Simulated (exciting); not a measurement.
Consider BaTiO3, space group R3m.

```cif
data_structure
_symmetry_space_group_name_H-M 'P 1'
_symmetry_Int_Tables_number 1
_cell_length_a 4.0042
_cell_length_b 4.0042
_cell_length_c 4.0042
_cell_angle_alpha 89.837
_cell_angle_beta 89.837
_cell_angle_gamma 89.837
_cell_volume 64.20
loop_
_atom_site_label
_atom_site_type_symbol
_atom_site_fract_x
_atom_site_fract_y
_atom_site_fract_z
_atom_site_occupancy
Ba1 Ba 0.00000 0.00000 0.00000 1
Ti2 Ti 0.48450 0.48450 0.48450 1
O3 O 0.50860 0.01750 0.50860 1
O4 O 0.01750 0.50860 0.50860 1
O5 O 0.50860 0.50860 0.01750 1
```

Absorber: atom 3, with 1 Ti at 1.87 Å and 1 Ti at 2.14 Å (linear, site symmetry m). Method: exciting, all-electron LAPW+lo, LDA, exchange and screened direct term (singlet BSE), 3×3×3 shifted k points, 41 conduction bands, |G+q| up to 3 bohr⁻¹, full RPA screening with nempty = 65, Lorentzian half width 0.45 eV.

**Question.** Predict the O K near-edge structure at this level.

Bound core exciton? Yes on this mesh: the first bright state (over 5 % of the brightest) lies at -0.92 eV from the Kohn–Sham onset and at -1.06 eV from the lowest bare transition of its own mesh. Maxima (height): -0.9 eV (1.00), 1.2 eV (0.65), 2.2 eV (0.72), 4.1 eV (0.86), 8.2 eV (0.46), 12.8 eV (0.70) and 20.1 eV (0.35); 2 lower ones aren't listed.

Energy from the Kohn–Sham onset, core level to the lowest empty state found on the meshes used; Im ε in relative units:

```tsv
E (eV)	Im ε
-5.5	0.02
-5.0	0.03
-4.5	0.03
-4.0	0.04
-3.5	0.05
-3.0	0.07
-2.5	0.10
-2.0	0.18
-1.5	0.38
-1.0	0.92
-0.5	0.89
0.0	0.73
0.5	0.61
1.0	0.62
1.5	0.62
2.0	0.70
2.5	0.66
3.0	0.61
3.5	0.71
4.0	0.84
4.5	0.82
5.0	0.81
5.5	0.80
6.0	0.72
6.5	0.61
7.0	0.49
7.5	0.44
8.0	0.45
8.5	0.39
9.0	0.28
9.5	0.28
10.0	0.37
10.5	0.37
11.0	0.43
11.5	0.53
12.0	0.54
12.5	0.64
13.0	0.63
13.5	0.51
14.0	0.48
14.5	0.46
15.0	0.36
15.5	0.30
16.0	0.23
16.5	0.19
17.0	0.20
17.5	0.24
18.0	0.28
18.5	0.26
19.0	0.24
19.5	0.25
20.0	0.35
20.5	0.27
21.0	0.23
21.5	0.25
22.0	0.19
22.5	0.14
23.0	0.14
23.5	0.13
24.0	0.13
24.5	0.12
25.0	0.13
25.5	0.14
26.0	0.16
```

Binding energies aren't converged on 27 k points, and fine structure above the first lines is partly noise of the mesh. Exchange and the short-range direct term aren't converged in the kernel cutoff. The zero comes from the unshifted 4×4×4 ground-state mesh; it is exact only where the band minimum lies on that mesh. The structure is a published determination, not relaxed.

Wall times in the study that this comes from, which may hold more runs than are used here (exciting, LDA, LAPW, BaTiO3, 5 atoms), all on 2 MPI ranks of Arm Neoverse N1, shared host:

| run | k-mesh | empty bands | runs | wall time |
| --- | --- | --- | --- | --- |
| SCF | 4×4×4 | – | 2 | 5.7 to 6 min each |
| core-level BSE | 3×3×3 | 41 | 1 | 29 min |

Each time is that of one step. Some steps read the files of earlier runs, which need not all be listed here.

[Banner, clock and machine lines of the logs are left out without a mark of their own.]

[Logs are printed without paths, hosts, clocks, repeated set-up lines and the standing remarks that a program may print on its own settings, such as how far it seeks lower states.]

[Hosts, paths, dates, database ids (printed as entryN), source tags and the programs' standing remarks are cut or masked in the printed files.]
